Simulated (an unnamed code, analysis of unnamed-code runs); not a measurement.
# H_O (0) in a 72-atom cell of SiO2 (P3_221), part 2 of 2

Wanted: the geometry of H_O at charge 0 in SiO2 (P3_221), and the states that it brings. We take a cell of 72 host atoms with 1 O taken out and 1 H put in.

unnamed code; plane-wave PAW DFT, PBE; relaxation and single points of a defect supercell.

So far: Set-up; Geometry, PBE.

**3. Single point**

Level of this step: plane-wave PAW DFT, PBE; single point of a neutral defect supercell on the structure relaxed with PBE; PAW set soft_1 (unnamed code).

This run also reports how far each state near the gap is spread, and the spin density at the nuclei.

File q0_M1.point/input.yaml:

```yaml
crystal:
  checkpoint: "../q0_M1.relax_smeared.run"
  host: checkpoint
basis:
  ecutwfc: 420
  xc_grid: 2
hamiltonian:
  xc: pbe
  pseudopotentials: { kind: paw, paw: { folder: soft_1 } }
kpoints:
  mp_grid: { grid: [1, 1, 1] }
magnetization:
  spin_polarized: true
  initial_magnetization: 1
  spin_locking: { lock_magnetization: hard }
scf:
  occupations: { method: fermi_dirac, width: 0.01 }
  max_iter: 100
output:
  forces: true
  eigenvalues: true
  charged_corrections:
    epsilon: [2.49, 2.49, 2.52]
    static_epsilon: [4.63, 4.63, 4.85]
    defect_position: [0.292779, 0.42071, 0.436092]
  eigenstates: { localisation: true }
  populations: true
  efg: {}
  band_densities: [{ bands: [v1, v1] }, { bands: [c1, c1] }]
  write_density: true
  write_potential: true
  volumetric_format: npy
  elf: true
checkpoint:
  read: "../q0_M1.relax_smeared.run"
  write: "../q0_M1.point.run"
  compress: false
  write_wavefunctions: false
  write_every: 100000
```

The run is started by

```console
$ dft run input.yaml --threads 4 --pin off --max-ram 7536MiB --backend cpu --events-out ev --progress --plain --runs-dir out
```

Numbers of over 12 decimals in the logs are rounded to 6 here.

The program printed:

```text
[...]
crystal.checkpoint: the structure is that of <dir>, a `relax` run, at its step 11: its result, under pbe at a charge of 0 e; 72 atoms read, 0 with a starting moment; crystal.structure_sha256 for this input is
[...]
Crystal: 72 atoms, lattice volume = 962.197 Å³
Basis set: ecut = 420 eV, 18793 PW (Γ), exchange–correlation on 144×144×150 points (8 copies of the dense FFT grid, shifted against one another)
Bands: 262, of which v1, the nominal top of the filled ones, is band 190 counted from 1 (189 counted from 0)
Symmetry: 1 space group operations
[...]
k-points: 1
[...]
Starting moments: Σ|m| = 1 μB on 72 of 72 sites; this step starts from the density that it was given
[...]
SCF iter   1: F=—  HF=-42022.434313 eV  |F-HF|=—  |Δ(HF+E_count)|=         —  Δρ=6.84e-7 (↑6.46e-7 ↓6.84e-7)  dr2=1.87e-8  dr2_m=1.85e-10  M=1.000 μB ∫|m|=1.056 μB  β_m=0.30  ethr=1.57e-11  ⟨swp⟩=4.5  Hψ=1255  notcnv=0
[...]
SCF iter   2: F=-42022.434313 eV  HF=-42022.434313 eV  |F-HF|=8.40e-9  |Δ(HF+E_count)|=   4.82e-9  Δρ=5.18e-7 (↑4.89e-7 ↓5.18e-7)  dr2=1.14e-8  dr2_m=1.11e-10  M=1.000 μB ∫|m|=1.056 μB  ethr=4.94e-12  ⟨swp⟩=7.0  Hψ=2581  notcnv=0
SCF 1 converged in 2 iterations: F = -42022.434313 eV  dr2 = 1.14e-8
[...]
SCF converged after 2 iterations
Magnetization: 1.0000 μB (190.0000 up, 189.0000 down)
Absolute magnetization: 1.0581 μB (∫|ρ↑−ρ↓|, with the PAW one-centre terms)
[...]
Per-site moments (μB) at R_I (Å): [(0.00148384, 0.671387), (-5.363580908974476e-6, 0.671072), (0.000511365, 0.670716), [... 69 left out ...]
Free energy (F): -42022.434313 eV
[...]
Internal energy: -42022.434313 eV  (E = F + TS)
E sigma→0 (E₀):  -42022.434313 eV
Fermi energy:    6.076420 (↑ 6.547743, ↓ 4.319854) eV
[...]
--- Forces (eV/Å), atoms counted from 1 ---
  atom   1  Si    -0.00453652    -0.00201031    -0.00451529
  atom   2  Si    -0.00024818    -0.00134102    -0.00322658
  [... 1 atom left out ...]
  atom   4  O      0.00370424     0.00421345     0.00265747
  atom   5  H      0.00186908    -0.00477882     0.00163157
  [... 1 atom left out ...]
  atom   7  O     -0.00623035    -0.00092248     0.00016666
  [... 3 atoms left out ...]
  atom  11  Si     0.00375205     0.00141694    -0.00104161
  [... 3 atoms left out ...]
  atom  15  O     -0.00741386     0.00791080     0.00002073
  [... 1 atom left out ...]
  atom  17  O      0.00391547    -0.00092530     0.00461382
  [... 3 atoms left out ...]
  atom  21  Si    -0.00597962    -0.00364409     0.00359228
  [... 3 atoms left out ...]
  atom  25  O      0.00115278    -0.00078697    -0.00548057
  [... 1 atom left out ...]
  atom  27  O      0.00430083    -0.00454167     0.00484031
  [... 25 atoms left out ...]
  atom  53  O     -0.00168591    -0.00094597     0.00033242
  [... 19 atoms left out ...]
  max |Σ_I F_I| component: 3.22e-5 eV/Å
--- PAW observables at the nuclei: V_zz in 10²¹ V/m², potentials from the cell's mean, atoms counted from 1 ---
  [... 6 lines on atoms farther from the defect left out ...]
  atom   4  O  V_zz =    +9.572706   η = 0.1590   by run symmetry: allowed
            electrostatic potential = -618.725864 V   contact ρ = 2158.135579 e/Å³   contact ρ_s (e/Å³): all electrons +0.778698, valence +0.824309
  atom   5  H  V_zz =    +1.099908   η = 0.0128   by run symmetry: allowed
[...]
atom   7  O  V_zz =    +9.191945   η = 0.1923   by run symmetry: allowed
[...]
atom  11  Si V_zz =    -3.060116   η = 0.1916   by run symmetry: allowed
[...]
atom  15  O  V_zz =    +9.306249   η = 0.2470   by run symmetry: allowed
[...]
atom  17  O  V_zz =    +9.369380   η = 0.2000   by run symmetry: allowed
[...]
atom  21  Si V_zz =    -1.684019   η = 0.3821   by run symmetry: allowed
[...]
atom  25  O  V_zz =    +8.777036   η = 0.3445   by run symmetry: allowed
[...]
atom  27  O  V_zz =    +9.055880   η = 0.1850   by run symmetry: allowed
[...]
atom  53  O  V_zz =    +9.772855   η = 0.2258   by run symmetry: allowed
[...]
--- Band table (eV) ---
[...]
--- Löwdin populations: 72 sites ---
  site symbol       q [e]    m [muB]
     0     Si      2.2791     0.0101
     1     Si      2.2699     0.0004
  [... 1 atom left out ...]
     3      O      6.7405     0.0396
     4      H      1.1283    -0.0236
  [... 1 atom left out ...]
     6      O      6.7512     0.0061
  [... 3 atoms left out ...]
    10     Si      2.5248     0.1404
  [... 3 atoms left out ...]
    14      O      6.7495     0.0165
  [... 1 atom left out ...]
    16      O      6.7545     0.0157
  [... 3 atoms left out ...]
    20     Si      2.6741     0.5871
  [... 3 atoms left out ...]
    24      O      6.7385     0.0630
  [... 1 atom left out ...]
    26      O      6.7450     0.0482
  [... 25 atoms left out ...]
    52      O      6.7561     0.0005
  [... 19 atoms left out ...]
  spilling = 0.013694 (of n_electrons = 379.000000)
--- Band densities, each state counted as filled ---
  window                                       electrons  max residual (eV)  cut levels
  bands: [v1, v1]                    1.000000 + 1.000000             1.7e-5           0
  bands: [c1, c1]                    1.000000 + 1.000000             1.7e-5           0
```

The job ended after 17 s (4 threads of Arm Neoverse V1, shared host; peak memory 1.6 GiB; 64 s of CPU time).

States next to the filling edge at the first k-point, on the run's own zero (eigenstates.tsv). The participation number counts the atoms that a state is spread over, of 72; bands count from 0.

```
spin  band  energy (eV)  occupation  participation  largest share on  share
down   183        1.731        1.00           32.7               O50   0.06
down   184        1.763        1.00           32.1               O70   0.06
down   185        1.770        1.00           32.6               O40   0.07
down   186        1.854        1.00           34.0               O16   0.06
down   187        1.867        1.00           38.2               O44   0.04
down   188        1.886        1.00           38.3               O49   0.05
down   189        6.752        0.00            5.4              Si21   0.35
down   190        7.722        0.00           68.9               O49   0.02
down   191        9.219        0.00           31.4                H5   0.12
down   192        9.457        0.00           26.2                H5   0.14
down   193        9.580        0.00           50.5               O53   0.04
  up   184        1.760        1.00           35.4               O61   0.06
  up   185        1.765        1.00           27.1               O40   0.08
  up   186        1.850        1.00           33.7               O16   0.06
  up   187        1.862        1.00           37.6               O44   0.04
  up   188        1.880        1.00           38.6               O18   0.05
  up   189        5.401        1.00            5.1              Si21   0.36
  up   190        7.695        0.00           68.6               O72   0.02
  up   191        9.051        0.00           19.4                H5   0.17
  up   192        9.218        0.00           12.8                H5   0.21
  up   193        9.562        0.00           53.4               O41   0.04
  up   194        9.733        0.00           44.1               O49   0.05
```

Under PBE at the zone centre alone, the highest filled state is spin up, spread over 5 of 72 atoms, and the lowest empty one, 1.35 eV above it, is spin down, spread over 5 of 72 atoms.

Valence electrons by atom (Löwdin), nearest atoms first, with the excess over far atoms of the same element, which can also hold differences between inequivalent host sites (the log counts sites from 0):

```
atom  distance from the centre (Å)  electrons  excess
  H5                          0.29      1.128       -
Si11                          1.77      2.525   0.254
Si21                          1.81      2.674   0.403
  O7                          2.63      6.751  -0.005
  O4                          2.75      6.740  -0.015
 O17                          2.81      6.755  -0.001
 O15                          2.82      6.750  -0.006
 O27                          2.83      6.745  -0.011
```

The largest moments in the atoms' spheres: Si21 0.10, O25 0.06, O27 0.05, O4 0.04, Si11 0.03, H5 0.02 μB.

Isotropic hyperfine couplings from the contact spin densities (Fermi contact term with core polarisation, no dipolar part), the largest:

```
atom  isotope  distance from the centre (Å)  contact spin density (e/Å³)  A (MHz)
Si21     29Si                          1.81                         9.30  -1224.3
Si11     29Si                          1.77                         3.13   -412.8
 O27      17O                          2.83                         1.01    -90.3
  O4      17O                          2.75                        0.779    -69.9
 O25      17O                          2.90                        0.705    -63.3
 O17      17O                          2.81                        0.366    -32.9
  H5       1H                          0.29                      -0.0293    -19.4
Si55     29Si                          4.19                        0.134    -17.6
 O15      17O                          2.82                        0.174    -15.7
 Si1     29Si                          3.92                        0.106    -13.9
```

Spin density in the bc plane at fractional x = 0.293, through the centre, with atoms of Si and H and O within 0.45 Å of it.

Ten even steps from '0' (-0.02 e/Å³) to '9' (0.27 e/Å³), each cell a mean:
```
0000000000000000000000000000
0000000000000000000000000000
0000000000000000000000000000
0000000000000000000000000000
0000000000000000000000000000
0000000000000000000000000000
0000000000000000000000000000
0000000000000000000000000000
0000000000000000000000000000
0000000001100000000000000000
0000000012210000000000000000
0000000124410000000000000000
0000000124310011100000000000
0000000112100344210000000000
0000000000013798410000000000
0000000000014785210000000000
0000000000012321000000000000
0000000000001100000000000000
0000000000000000000000000000
0000000000000000000000000000
0000000000000000000000000000
0000000000000000000000000000
0000000000000000000000000000
0000000000000000000000000000
```
Columns run along b (10.0 Å), rows up along c (11.0 Å). Atoms in or near the plane, at fractional coordinates: Si at (0.27, 0.00), H at (0.40, 0.46), Si at (0.25, 0.51), O at (0.43, 0.94), Si at (0.76, 0.00), O at (0.93, 0.44), Si at (0.77, 0.50), O at (0.92, 0.94).

Valence density in the bc plane at fractional x = 0.293, through the centre, with atoms of Si and H and O within 0.45 Å of it. It is the smooth field of the valence electrons, not physical close to the nuclei.

Values in e/Å³, 13 rows by 16 columns, each cell a mean:
```
0.4 0.2 0.4 0.6 0.3 0.8 4.4 3.8 0.5 0.1 0.4 0.5 0.3 0.8 4.4 4.0
0.4 0.4 0.8 0.7 0.2 0.3 1.6 1.7 0.4 0.3 0.7 0.5 0.2 0.3 1.3 1.4
0.6 0.4 0.2 0.1 0.0 0.0 0.1 0.3 0.6 0.5 0.2 0.1 0.0 0.0 0.1 0.3
0.7 0.4 0.1 0.0 0.0 0.0 0.0 0.3 1.2 0.8 0.1 0.0 0.0 0.0 0.0 0.2
0.1 0.1 0.1 0.1 0.1 0.1 0.0 0.1 0.2 0.2 0.1 0.1 0.1 0.0 0.0 0.0
0.0 0.0 0.1 0.3 0.3 0.2 0.1 0.0 0.0 0.0 0.1 0.3 0.3 0.2 0.1 0.1
0.3 0.1 0.2 0.3 0.2 0.6 0.9 0.2 0.1 0.0 0.1 0.3 0.2 0.5 2.0 2.2
0.6 0.3 0.6 0.6 0.3 0.3 0.6 0.3 0.3 0.2 0.4 0.6 0.3 0.5 3.4 4.0
0.3 0.3 0.4 0.2 0.1 0.0 0.1 0.3 0.4 0.3 0.4 0.3 0.1 0.1 0.3 0.5
1.0 0.8 0.2 0.0 0.0 0.0 0.0 0.2 0.9 0.9 0.2 0.0 0.0 0.0 0.0 0.3
0.6 0.4 0.1 0.0 0.0 0.0 0.0 0.1 0.8 0.8 0.2 0.0 0.0 0.0 0.0 0.1
0.0 0.0 0.1 0.2 0.2 0.1 0.0 0.0 0.1 0.1 0.1 0.1 0.2 0.1 0.0 0.0
0.1 0.0 0.1 0.3 0.3 0.3 0.4 0.3 0.1 0.0 0.1 0.3 0.3 0.3 0.5 0.4
```
Columns run along b (10.0 Å), rows up along c (11.0 Å). Atoms in or near the plane, at fractional coordinates: Si at (0.27, 0.00), H at (0.40, 0.46), Si at (0.25, 0.51), O at (0.43, 0.94), Si at (0.76, 0.00), O at (0.93, 0.44), Si at (0.77, 0.50), O at (0.92, 0.94).

ELF of down spins in the bc plane at fractional x = 0.293, through the centre, with atoms of Si and H and O within 0.45 Å of it. It is the smooth field of the valence electrons, not physical close to the nuclei.

Values in units of 1e-1, 13 rows by 16 columns, each cell a mean:
```
5.0 1.8 4.9 5.5 2.3 6.4 6.7 7.1 4.9 1.8 4.8 5.0 2.1 6.3 6.8 7.2
3.1 3.7 7.2 7.3 2.8 3.7 7.1 7.1 3.4 3.7 6.9 6.9 2.6 3.5 6.8 6.9
5.2 4.2 2.4 2.6 0.8 0.4 1.5 2.8 5.1 4.6 2.2 2.1 0.6 0.3 1.2 2.8
7.2 6.0 1.5 0.1 0.1 0.1 0.5 4.8 8.0 7.5 2.9 0.2 0.1 0.1 0.5 4.1
2.8 1.6 0.6 0.9 0.9 0.7 0.2 2.2 5.1 3.7 0.9 0.7 0.6 0.5 0.2 1.1
0.6 0.3 2.5 4.0 2.1 2.3 3.5 1.8 0.3 0.3 1.8 4.2 2.9 1.4 1.7 2.0
4.5 0.6 2.2 2.8 2.2 8.2 9.9 9.2 2.1 0.5 1.5 2.9 1.8 4.2 7.3 7.7
5.3 3.0 6.5 6.9 3.2 7.1 9.7 8.4 3.1 3.6 5.5 6.6 3.5 5.1 6.9 6.9
2.7 2.9 4.4 4.8 1.8 0.9 2.4 2.8 2.7 2.9 4.7 5.7 2.7 1.1 3.9 4.3
7.6 7.0 2.4 0.4 0.1 0.0 0.4 3.5 7.3 7.2 2.9 0.6 0.3 0.1 0.5 3.7
7.1 6.3 2.0 0.2 0.2 0.2 0.2 3.6 7.6 7.5 3.3 0.3 0.2 0.2 0.3 3.5
1.4 1.0 0.8 1.9 1.6 1.1 0.4 0.6 2.3 2.0 0.7 1.6 1.6 1.0 0.4 0.4
2.1 0.2 1.3 3.1 2.3 2.2 4.8 4.9 1.8 0.2 1.2 3.0 2.4 2.3 5.1 5.6
```
Columns run along b (10.0 Å), rows up along c (11.0 Å). Atoms in or near the plane, at fractional coordinates: Si at (0.27, 0.00), H at (0.40, 0.46), Si at (0.25, 0.51), O at (0.43, 0.94), Si at (0.76, 0.00), O at (0.93, 0.44), Si at (0.77, 0.50), O at (0.92, 0.94).

From the caveats of place-levels on the PBE run of this state at the zone centre alone, each cut to its opening words:

- charge 0 (1 μB): its only k-point is the zone centre, where a defect's energies can be off by tenths of an eV or more
- charge 0 (1 μB): its displacements don't fall off away from the defect: farther atoms stand 0.033 Å off the host's places
- charge 0 (1 μB): flagged: stability check not made

**4. What came out**

```
charge                                                                 : 0
total moment                                                           : 1.00 μB, locked in the input
energy gained in the first finished relaxation of this state as set up : 3.25 eV, from the randomly displaced start
largest displacement from the ideal sites                              : 0.29 Å
neighbours of H5                                                       : Si 1.51, Si 2.09, O 2.51, O 2.56, O 2.57, O 2.95 Å
move of H5 off its site                                                : 0.29 Å
highest filled state at the first k-point                              : spin up, spread over 5 of 72 atoms
lowest empty state at the first k-point                                : 1.35 eV above it, spin down, spread over 5 of 72 atoms
largest contact hyperfine coupling                                     : -1224 MHz (29Si, Si21)
```

At charge 0 the cell relaxes by 3.25 eV from its start (a figure that depends in part on that start) in its first finished relaxation; after the last one (PBE) atoms stand up to 0.29 Å from the ideal sites; at the first k-point the highest filled state is spread over 5 of 72 atoms and the lowest empty one lies 1.35 eV above it. place-levels (PBE) holds charge 0 at 1 μB, and puts (+1/0) at 3.58 eV above the valence top, with a gap of 5.68 eV. The energy fell by 3.250 eV from the randomly displaced start; against the sites as typed, H5 ends farthest off, by 0.29 Å, once the mean shift is taken out. What this leaves open: sampling at the zone centre alone can move energies of charged and open-shell states by tenths of an eV or more in cells of this size; PBE makes the gap too small and tends to spread out bound carriers.

[Logs are printed without paths, hosts, clocks, repeated set-up lines and the standing remarks that a program may print on its own settings, such as how far it seeks lower states.]

[Hosts, paths, dates, database ids (printed as entryN), source tags and the programs' standing remarks are cut or masked in the printed files.]

[A defect's name tells the site on which it was built; relaxed atoms can leave that site.]

[For some hosts the program warned that the k-mesh of the response run may be too coarse for force constants and the static dielectric constant; such warnings are not shown here.]
